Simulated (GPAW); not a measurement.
# O K-edge XANES of SiO2 (I-42d)

Aim: the dependence of the O K near-edge features of SiO2 (I-42d) on volume.

Method: X-ray absorption from dipole matrix elements to empty bands, plane-wave PAW LDA, in GPAW 26.7.0.

This is a report of a sequence of runs, with most program output left out.

## Step 1: Set-up

It takes space group I-42d (No. 122, tetragonal). The conventional cell has a = 4.748 Å, b = 4.748 Å, c = 7.488 Å, α = 90.00°, β = 90.00°, γ = 90.00°. Nearest to Si lie 4 O at 1.62 Å. O has 2 Si at 1.62 Å nearest. Farther neighbours and most contacts between anions are not listed.

## Step 2: The field without a hole

A plain self-consistent run shows whether there is a gap, which decides the set-up of the core-hole run.

Input file scf.py:

```python
import numpy as np
from ase import Atoms
from ase.parallel import parprint, paropen
from gpaw import GPAW, PW, FermiDirac, Mixer, MixerDif, setup_paths
from gpaw.test import gen
setup_paths.insert(0, '.')
gen('O', name='nch1s', xcname='LDA', corehole=(1, 0, 0), write_xml=True)
from gpaw.mpi import world
world.barrier()

atoms = Atoms('Si2O4',
    cell=[[-2.37405, 2.37405, 3.744],
     [2.37405, -2.37405, 3.744],
     [2.37405, 2.37405, -3.744]],
    scaled_positions=[[0.75, 0.25, 0.5],
     [0, 0, 0],
     [0.875, 0.00162, 0.62662],
     [0.75162, 0.125, 0.12662],
     [0.375, 0.24838, 0.37338],
     [0.99838, 0.625, 0.87338]],
    pbc=True)
atoms.calc = calc = GPAW(legacy_gpaw=True, mode=PW(500, force_complex_dtype=True), xc='LDA', setups={2: 'nch1s'},
    kpts={'size': (7, 7, 7), 'gamma': True}, occupations=FermiDirac(0.05),
    charge=0, mixer=Mixer(0.1, 5, 50), maxiter=150,
    convergence={'density': 0.0001, 'eigenstates': 1e-6}, txt='scf.txt')
energy = atoms.get_potential_energy() + calc.get_reference_energy()
ef = calc.get_fermi_level()
out = dict(energy=energy, fermi=ef, forces=atoms.get_forces().tolist())
parprint(f'all-electron energy {energy:.4f} eV, Fermi level {ef:.4f} eV')
ev = np.array([[calc.get_eigenvalues(k, s) for k in range(len(calc.get_ibz_k_points()))] for s in range(calc.get_number_of_spins())])
out['homo'], out['lumo'], out['counts'] = ev[ev < ef].max(), ev[ev > ef].min(), sorted(set((ev < ef).sum((0, 2)).tolist()))
out['filled'] = (ev[:, 0] < ef).sum(1).tolist()
import json
with paropen('out.json', 'w') as f:
    json.dump(out, f)
```

On the command line:

```bash
$ OMP_NUM_THREADS=1 mpirun -n 4 gpaw python scf.py
```

It took 44 s on 4 MPI ranks of Arm Neoverse V2, shared host; peak memory 0.25 GiB; 2.9 min of CPU time.

The mesh shows a gap of 5.83 eV, so the hole is first treated in a charged cell, without the excited electron.

## Step 3: Supercell without a hole, the energy reference

The photon energy needs a difference of total energies, so the cell and mesh of the coming hole run are first run without a hole.

Edit scf.py of step 2 so:

```diff
@@ -10,15 +10,21 @@
 
-atoms = Atoms('Si2O4',
+atoms = Atoms('Si4O8',
     cell=[[-2.37405, 2.37405, 3.744],
      [2.37405, -2.37405, 3.744],
-     [2.37405, 2.37405, -3.744]],
-    scaled_positions=[[0.75, 0.25, 0.5],
+     [4.7481, 4.7481, 0]],
+    scaled_positions=[[0.5, 0, 0.25],
+     [0, 0.5, 0.75],
      [0, 0, 0],
-     [0.875, 0.00162, 0.62662],
-     [0.75162, 0.125, 0.12662],
-     [0.375, 0.24838, 0.37338],
-     [0.99838, 0.625, 0.87338]],
+     [0.5, 0.5, 0.5],
+     [0.56169, 0.68831, 0.31331],
+     [0.06169, 0.18831, 0.81331],
+     [0.68831, 0.06169, 0.06331],
+     [0.18831, 0.56169, 0.56331],
+     [0.18831, 0.06169, 0.18669],
+     [0.68831, 0.56169, 0.68669],
+     [0.56169, 0.18831, 0.43669],
+     [0.06169, 0.68831, 0.93669]],
     pbc=True)
-atoms.calc = calc = GPAW(legacy_gpaw=True, mode=PW(500, force_complex_dtype=True), xc='LDA', setups={2: 'nch1s'},
-    kpts={'size': (7, 7, 7), 'gamma': True}, occupations=FermiDirac(0.05),
+atoms.calc = calc = GPAW(legacy_gpaw=True, mode=PW(500, force_complex_dtype=True), xc='LDA', setups={4: 'nch1s'},
+    kpts={'size': (4, 4, 3), 'gamma': True}, occupations=FermiDirac(0.02),
     charge=0, mixer=Mixer(0.1, 5, 50), maxiter=150,
```

Elapsed: 30 s, on 4 MPI ranks; peak memory 0.25 GiB; 2 min of CPU time.

Reference energy: -47759.260 eV with the cores included.

## Step 4: Spectrum with FCH, O atom 3

The holes are 5.0 Å apart. In GPAW the data set carries the hole's charge, so charge=0 means a charged cell and charge=-1 a neutral one. The excited electron is left out and a uniform background balances the charge. After the field has converged, empty bands are computed with the density fixed and the dipole matrix elements are summed.

The absorber has 2 Si at 1.62 Å (bent, 138°, site symmetry 2).

Input file xas.py:

```python
import numpy as np
from ase import Atoms
from ase.parallel import parprint, paropen
from gpaw import GPAW, PW, FermiDirac, Mixer, MixerDif, setup_paths
from gpaw.test import gen
setup_paths.insert(0, '.')
gen('O', name='fch1s', xcname='LDA', corehole=(1, 0, 1), write_xml=True)
from gpaw.mpi import world
world.barrier()

atoms = Atoms('Si4O8',
    cell=[[-2.37405, 2.37405, 3.744],
     [2.37405, -2.37405, 3.744],
     [4.7481, 4.7481, 0]],
    scaled_positions=[[0.5, 0, 0.25],
     [0, 0.5, 0.75],
     [0, 0, 0],
     [0.5, 0.5, 0.5],
     [0.56169, 0.68831, 0.31331],
     [0.06169, 0.18831, 0.81331],
     [0.68831, 0.06169, 0.06331],
     [0.18831, 0.56169, 0.56331],
     [0.18831, 0.06169, 0.18669],
     [0.68831, 0.56169, 0.68669],
     [0.56169, 0.18831, 0.43669],
     [0.06169, 0.68831, 0.93669]],
    pbc=True)
atoms.calc = calc = GPAW(legacy_gpaw=True, mode=PW(500, force_complex_dtype=True), xc='LDA', setups={4: 'fch1s'},
    kpts={'size': (4, 4, 3), 'gamma': True}, occupations=FermiDirac(0.02),
    charge=0, mixer=Mixer(0.1, 5, 50), maxiter=150,
    convergence={'density': 0.0001, 'eigenstates': 1e-6}, txt='scf.txt')
energy = atoms.get_potential_energy() + calc.get_reference_energy()
ef = calc.get_fermi_level()
out = dict(energy=energy, fermi=ef, forces=atoms.get_forces().tolist())
parprint(f'all-electron energy {energy:.4f} eV, Fermi level {ef:.4f} eV')
ev = np.array([[calc.get_eigenvalues(k, s) for k in range(len(calc.get_ibz_k_points()))] for s in range(calc.get_number_of_spins())])
out['homo'], out['lumo'], out['counts'] = ev[ev < ef].max(), ev[ev > ef].min(), sorted(set((ev < ef).sum((0, 2)).tolist()))
out['filled'] = (ev[:, 0] < ef).sum(1).tolist()

from ase.units import Ha
from gpaw.xas import dipole_matrix_elements
nb = int(calc.get_number_of_electrons() / 2) + 103
top, nb = nb, nb + 8 + nb // 12
nscf = calc.fixed_density(kpts={'size': (5, 5, 4), 'gamma': True}, nbands=nb,
    convergence={'bands': top, 'eigenstates': 5e-3}, maxiter=60, txt='nscf.txt')
cell = atoms.cell.array
ops = [cell.T @ U.T @ np.linalg.inv(cell.T) for U in nscf.wfs.kd.symmetry.op_scc]
filled = [32]  # bands filled in the ground state, by spin
E = np.arange(-6, 34, 0.1)
fwhm = np.interp(E, [4, 25], [0.9, 3.5])
Y, X, zero, highest = 0, 0, 1e9, 1e9
for spin in range(nscf.get_number_of_spins()):
    wfs = nscf.wfs
    mine = wfs.bd.get_slice()  # this rank's bands
    A = dipole_matrix_elements(wfs.setups[4])
    eps = np.zeros((wfs.kd.nibzkpts, nb))
    d = np.zeros((3, A.shape[1], wfs.kd.nibzkpts, nb), complex)
    for kpt in wfs.kpt_u:
        if kpt.s == spin and 4 in kpt.P_ani:
            eps[kpt.k, mine] = kpt.eps_n * Ha
            d[:, :, kpt.k, mine] = (kpt.weight * wfs.nspins / 2) ** 0.5 * np.inner(A, kpt.P_ani[4])
    world.sum(eps)
    world.sum(d)
    T = np.einsum('amkn,bmkn->abkn', d, d.conj()).real
    T = sum(np.einsum('ai,ijkn,bj->abkn', R, T, R) for R in ops) / len(ops)
    empty = np.ones_like(eps, bool) & (np.arange(nb) >= filled[spin])
    zero, highest = min(zero, eps[empty].min()), min(highest, eps[:, top - 1].min())
    lines = [(eps, T, empty)] if spin == 0 else lines + [(eps, T, empty)]
for eps, T, empty in lines:
    f = np.einsum('aakn->akn', T).reshape(3, -1)
    x = eps.ravel() - zero
    w = np.interp(x, E, fwhm) / 2.35482
    g = np.exp(-0.5 * ((E[:, None] - x) / w) ** 2) / (w * (2 * np.pi) ** 0.5)
    Y = Y + (f * empty.ravel()) @ g.T
    X = X + (f * ~empty.ravel()) @ g.T
out.update(E=E.round(2).tolist(), xas=Y.tolist(), xes=X.tolist(), zero=zero, valid=highest - zero, nk=len(eps), nb=nb)
for i in range(0, len(E), 10):
    parprint(f'{E[i]:7.2f}', *(f'{v:10.3e}' for v in Y[:, i]))
import json
with paropen('out.json', 'w') as f:
    json.dump(out, f)
```

On the command line:

```bash
$ OMP_NUM_THREADS=1 mpirun -n 4 gpaw python xas.py
```

The job ended after 2.6 min (4 MPI ranks; peak memory 0.5 GiB).

The O K spectrum, O atom 3, full core hole (charged cell) (energy from the lowest empty level; intensity scaled to a mean of 1 over the first 20 eV; polarised curves are means over the symmetry-equivalent atoms):

```csv
E (eV),isotropic,ε ⊥ c,ε ∥ c
-2.0,0.00,0.00,0.00
-1.5,0.00,0.00,0.00
-1.0,0.00,0.00,0.00
-0.5,0.00,0.00,0.00
0.0,0.03,0.04,0.01
0.5,0.14,0.18,0.07
1.0,0.33,0.40,0.19
1.5,0.51,0.60,0.33
2.0,0.77,0.88,0.55
2.5,1.81,1.90,1.63
3.0,2.89,2.79,3.10
3.5,3.03,2.78,3.53
4.0,3.01,2.76,3.50
4.5,2.78,2.59,3.14
5.0,2.23,2.14,2.40
5.5,1.65,1.65,1.66
6.0,1.25,1.30,1.16
6.5,1.01,1.04,0.93
7.0,0.94,0.99,0.84
7.5,1.05,1.17,0.81
8.0,1.14,1.31,0.81
8.5,1.05,1.18,0.78
9.0,0.86,0.92,0.76
9.5,0.75,0.71,0.84
10.0,0.70,0.58,0.96
10.5,0.66,0.51,0.98
11.0,0.60,0.47,0.87
11.5,0.54,0.46,0.70
12.0,0.51,0.48,0.57
12.5,0.51,0.52,0.50
13.0,0.53,0.56,0.47
13.5,0.56,0.61,0.46
14.0,0.59,0.65,0.47
14.5,0.61,0.68,0.48
15.0,0.62,0.68,0.50
15.5,0.62,0.67,0.52
16.0,0.63,0.67,0.55
16.5,0.63,0.66,0.57
17.0,0.62,0.65,0.58
17.5,0.62,0.64,0.58
18.0,0.63,0.65,0.59
18.5,0.66,0.68,0.61
19.0,0.69,0.72,0.65
19.5,0.73,0.75,0.69
20.0,0.77,0.78,0.74
20.5,0.80,0.80,0.79
21.0,0.82,0.81,0.83
21.5,0.84,0.82,0.87
22.0,0.85,0.81,0.91
22.5,0.85,0.80,0.95
23.0,0.85,0.79,0.97
23.5,0.84,0.78,0.97
24.0,0.83,0.77,0.95
24.5,0.81,0.76,0.91
25.0,0.80,0.76,0.87
25.5,0.79,0.77,0.82
26.0,0.78,0.79,0.78
26.5,0.79,0.81,0.75
27.0,0.79,0.83,0.73
27.5,0.80,0.85,0.72
28.0,0.81,0.86,0.72
28.5,0.81,0.85,0.73
29.0,0.81,0.84,0.74
29.5,0.81,0.83,0.77
30.0,0.81,0.81,0.80
30.5,0.81,0.80,0.84
31.0,0.82,0.80,0.87
```

Main maxima below 24 eV (height): 3.7 eV (3.03), 8.0 eV (1.14) and 22.7 eV (0.85). A K edge sees empty p states on the absorber.

The hole costs E(hole) − E(ground) = 532.51 eV, and the lowest empty level of the hole cell on the spectrum's mesh lies at 5.22 eV, which puts the zero at 537.73 eV. One term is added: -8.83 eV, since the hole is spin-paired here and a spin-polarised one costs that much less in the free atom (computed apart). The photon energy is then 528.90 eV. The functional and the charged cell's background leave an error in such absolute values: in the free atom LDA prices this hole 4.1 eV below PBE (computed apart), and PBE is itself good to a few eV.

## Step 5: Supercell without a hole, the energy reference

The cell changes for the next run, so it gets a reference energy of its own.

The cell differs from the one that the last finished run ended in (a 5.029 → 4.926 Å, b 5.029 → 4.926 Å, c 6.715 → 6.578 Å).

Edit scf.py of step 3 so:

```diff
@@ -11,5 +11,5 @@
 atoms = Atoms('Si4O8',
-    cell=[[-2.37405, 2.37405, 3.744],
-     [2.37405, -2.37405, 3.744],
-     [4.7481, 4.7481, 0]],
+    cell=[[-2.3255864, 2.3255864, 3.66757039],
+     [2.3255864, -2.3255864, 3.66757039],
+     [4.6511728, 4.6511728, 0]],
     scaled_positions=[[0.5, 0, 0.25],
```

On the command line:

```bash
$ OMP_NUM_THREADS=1 mpirun -n 4 gpaw python scf.py
```

Wall time 26 s (4 MPI ranks); peak memory 0.25 GiB; 1.7 min of CPU time.

Reference energy: -47758.869 eV with the cores included.

## Step 6: Spectrum with FCH, O atom 3

Shorter bonds are expected to push antibonding states and scattering resonances up, and longer ones down; the cell is scaled to test that.

Changed against the first core-hole run: volume scale from 1 to 0.94.

Edit xas.py of step 4 so:

```diff
@@ -11,5 +11,5 @@
 atoms = Atoms('Si4O8',
-    cell=[[-2.37405, 2.37405, 3.744],
-     [2.37405, -2.37405, 3.744],
-     [4.7481, 4.7481, 0]],
+    cell=[[-2.3255864, 2.3255864, 3.66757039],
+     [2.3255864, -2.3255864, 3.66757039],
+     [4.6511728, 4.6511728, 0]],
     scaled_positions=[[0.5, 0, 0.25],
@@ -41,3 +41,3 @@
 from gpaw.xas import dipole_matrix_elements
-nb = int(calc.get_number_of_electrons() / 2) + 103
+nb = int(calc.get_number_of_electrons() / 2) + 97
 top, nb = nb, nb + 8 + nb // 12
```

On the command line:

```bash
$ OMP_NUM_THREADS=1 mpirun -n 4 gpaw python xas.py
```

It took 2.4 min on 4 MPI ranks; peak memory 0.47 GiB.

```csv
E (eV),first run,this run
-2.0,0.00,0.00
-1.0,0.00,0.00
0.0,0.03,0.02
1.0,0.33,0.22
2.0,0.77,0.80
3.0,2.89,2.85
4.0,3.01,2.60
5.0,2.23,2.35
6.0,1.25,1.46
7.0,0.94,1.03
8.0,1.14,1.22
9.0,0.86,0.99
10.0,0.70,0.78
11.0,0.60,0.64
12.0,0.51,0.52
13.0,0.53,0.52
14.0,0.59,0.56
15.0,0.62,0.61
16.0,0.63,0.62
17.0,0.62,0.62
18.0,0.63,0.61
19.0,0.69,0.64
20.0,0.77,0.70
21.0,0.82,0.76
22.0,0.85,0.80
23.0,0.85,0.83
24.0,0.83,0.84
25.0,0.80,0.83
26.0,0.78,0.80
27.0,0.79,0.79
28.0,0.81,0.80
29.0,0.81,0.81
30.0,0.81,0.82
```

Against the first run the r.m.s. difference is 10 %. Another feature, at 3.0 eV (2.85), becomes the highest below 16 eV; the one at 3.7 eV (3.03) is now at 4.3 eV (2.65).

The photon energy of the zero moves by +0.40 eV.

## Step 7: Reference energy of the supercell

The cell differs from the one that the last finished run ended in (a 4.926 → 4.978 Å, b 4.926 → 4.978 Å, c 6.578 → 6.647 Å).

Edit scf.py of step 5 so:

```diff
@@ -11,5 +11,5 @@
 atoms = Atoms('Si4O8',
-    cell=[[-2.3255864, 2.3255864, 3.66757039],
-     [2.3255864, -2.3255864, 3.66757039],
-     [4.6511728, 4.6511728, 0]],
+    cell=[[-2.35006806, 2.35006806, 3.70617923],
+     [2.35006806, -2.35006806, 3.70617923],
+     [4.70013611, 4.70013611, 0]],
     scaled_positions=[[0.5, 0, 0.25],
```

On the command line:

```bash
$ OMP_NUM_THREADS=1 mpirun -n 4 gpaw python scf.py
```

Elapsed: 28 s, on 4 MPI ranks; peak memory 0.25 GiB.

Reference energy: -47759.168 eV with the cores included.

## Step 8: Spectrum with FCH, O atom 3

Changed against the first core-hole run: volume scale from 1 to 0.97.

Edit xas.py of step 6 so:

```diff
@@ -11,5 +11,5 @@
 atoms = Atoms('Si4O8',
-    cell=[[-2.3255864, 2.3255864, 3.66757039],
-     [2.3255864, -2.3255864, 3.66757039],
-     [4.6511728, 4.6511728, 0]],
+    cell=[[-2.35006806, 2.35006806, 3.70617923],
+     [2.35006806, -2.35006806, 3.70617923],
+     [4.70013611, 4.70013611, 0]],
     scaled_positions=[[0.5, 0, 0.25],
@@ -41,3 +41,3 @@
 from gpaw.xas import dipole_matrix_elements
-nb = int(calc.get_number_of_electrons() / 2) + 97
+nb = int(calc.get_number_of_electrons() / 2) + 100
 top, nb = nb, nb + 8 + nb // 12
```

On the command line:

```bash
$ OMP_NUM_THREADS=1 mpirun -n 4 gpaw python xas.py
```

Run time: 2.5 min. Hardware: 4 MPI ranks; peak memory 0.48 GiB.

```csv
E (eV),first run,this run
-2.0,0.00,0.00
-1.0,0.00,0.00
0.0,0.03,0.03
1.0,0.33,0.27
2.0,0.77,0.77
3.0,2.89,2.89
4.0,3.01,2.85
5.0,2.23,2.28
6.0,1.25,1.34
7.0,0.94,0.97
8.0,1.14,1.19
9.0,0.86,0.92
10.0,0.70,0.74
11.0,0.60,0.62
12.0,0.51,0.51
13.0,0.53,0.52
14.0,0.59,0.58
15.0,0.62,0.62
16.0,0.63,0.62
17.0,0.62,0.62
18.0,0.63,0.62
19.0,0.69,0.67
20.0,0.77,0.74
21.0,0.82,0.79
22.0,0.85,0.83
23.0,0.85,0.84
24.0,0.83,0.84
25.0,0.80,0.81
26.0,0.78,0.79
27.0,0.79,0.79
28.0,0.81,0.81
29.0,0.81,0.82
30.0,0.81,0.81
31.0,0.82,0.82
```

The scaled spectrum changes by 4 % r.m.s. The highest intensity below 16 eV goes from 3.7 eV (3.03) to 3.1 eV (2.93).

The photon energy of the zero moves by +0.21 eV.

## Step 9: Reference energy of the supercell

The cell differs from the one that the last finished run ended in (a 4.978 → 5.079 Å, b 4.978 → 5.079 Å, c 6.647 → 6.781 Å).

Edit scf.py of step 7 so:

```diff
@@ -11,5 +11,5 @@
 atoms = Atoms('Si4O8',
-    cell=[[-2.35006806, 2.35006806, 3.70617923],
-     [2.35006806, -2.35006806, 3.70617923],
-     [4.70013611, 4.70013611, 0]],
+    cell=[[-2.39755697, 2.39755697, 3.78107172],
+     [2.39755697, -2.39755697, 3.78107172],
+     [4.79511395, 4.79511395, 0]],
     scaled_positions=[[0.5, 0, 0.25],
```

On the command line:

```bash
$ OMP_NUM_THREADS=1 mpirun -n 4 gpaw python scf.py
```

Run time: 27 s. Hardware: 4 MPI ranks; peak memory 0.26 GiB; 1.8 min of CPU time.

Reference energy: -47759.189 eV with the cores included.

## Step 10: Spectrum with FCH, O atom 3

Changed against the first core-hole run: volume scale from 1 to 1.03.

Edit xas.py of step 8 so:

```diff
@@ -11,5 +11,5 @@
 atoms = Atoms('Si4O8',
-    cell=[[-2.35006806, 2.35006806, 3.70617923],
-     [2.35006806, -2.35006806, 3.70617923],
-     [4.70013611, 4.70013611, 0]],
+    cell=[[-2.39755697, 2.39755697, 3.78107172],
+     [2.39755697, -2.39755697, 3.78107172],
+     [4.79511395, 4.79511395, 0]],
     scaled_positions=[[0.5, 0, 0.25],
@@ -41,3 +41,3 @@
 from gpaw.xas import dipole_matrix_elements
-nb = int(calc.get_number_of_electrons() / 2) + 100
+nb = int(calc.get_number_of_electrons() / 2) + 106
 top, nb = nb, nb + 8 + nb // 12
```

On the command line:

```bash
$ OMP_NUM_THREADS=1 mpirun -n 4 gpaw python xas.py
```

Run time: 2.7 min. Hardware: 4 MPI ranks; peak memory 0.51 GiB.

```csv
E (eV),first run,this run
-2.0,0.00,0.00
-1.0,0.00,0.00
0.0,0.03,0.04
1.0,0.33,0.39
2.0,0.77,0.80
3.0,2.89,2.84
4.0,3.01,3.09
5.0,2.23,2.20
6.0,1.25,1.19
7.0,0.94,0.90
8.0,1.14,1.09
9.0,0.86,0.82
10.0,0.70,0.68
11.0,0.60,0.60
12.0,0.51,0.51
13.0,0.53,0.54
14.0,0.59,0.60
15.0,0.62,0.63
16.0,0.63,0.63
17.0,0.62,0.63
18.0,0.63,0.65
19.0,0.69,0.72
20.0,0.77,0.80
21.0,0.82,0.84
22.0,0.85,0.86
23.0,0.85,0.85
24.0,0.83,0.82
25.0,0.80,0.79
26.0,0.78,0.78
27.0,0.79,0.80
28.0,0.81,0.81
29.0,0.81,0.80
30.0,0.81,0.80
31.0,0.82,0.82
```

The scaled spectrum changes by 3 % r.m.s. The highest intensity below 16 eV goes from 3.7 eV (3.03) to 3.6 eV (3.18).

The photon energy of the zero moves by -0.21 eV.

## Step 11: Supercell without a hole, the energy reference

The cell differs from the one that the last finished run ended in (a 5.079 → 5.128 Å, b 5.079 → 5.128 Å, c 6.781 → 6.847 Å).

Edit scf.py of step 9 so:

```diff
@@ -11,5 +11,5 @@
 atoms = Atoms('Si4O8',
-    cell=[[-2.39755697, 2.39755697, 3.78107172],
-     [2.39755697, -2.39755697, 3.78107172],
-     [4.79511395, 4.79511395, 0]],
+    cell=[[-2.42061182, 2.42061182, 3.81743041],
+     [2.42061182, -2.42061182, 3.81743041],
+     [4.84122364, 4.84122364, 0]],
     scaled_positions=[[0.5, 0, 0.25],
```

On the command line:

```bash
$ OMP_NUM_THREADS=1 mpirun -n 4 gpaw python scf.py
```

The job ended after 27 s (4 MPI ranks; peak memory 0.26 GiB; 1.8 min of CPU time).

Reference energy: -47758.972 eV with the cores included.

(Continued in part 2 of 2.)

[Logs are printed without paths, hosts, clocks, repeated set-up lines and the standing remarks that a program may print on its own settings, such as how far it seeks lower states.]

[Hosts, paths, dates, database ids (printed as entryN), source tags and the programs' standing remarks are cut or masked in the printed files.]

[Lists of maxima count a maximum above −3 eV only where it reaches 4 % of the highest in the window and stands out from its surroundings by 2 % of it (1.5 % where it reaches 55 %); shoulders and weaker maxima are passed over, and of the rest the first, up to two pre-edge ones and the few strongest are named.]
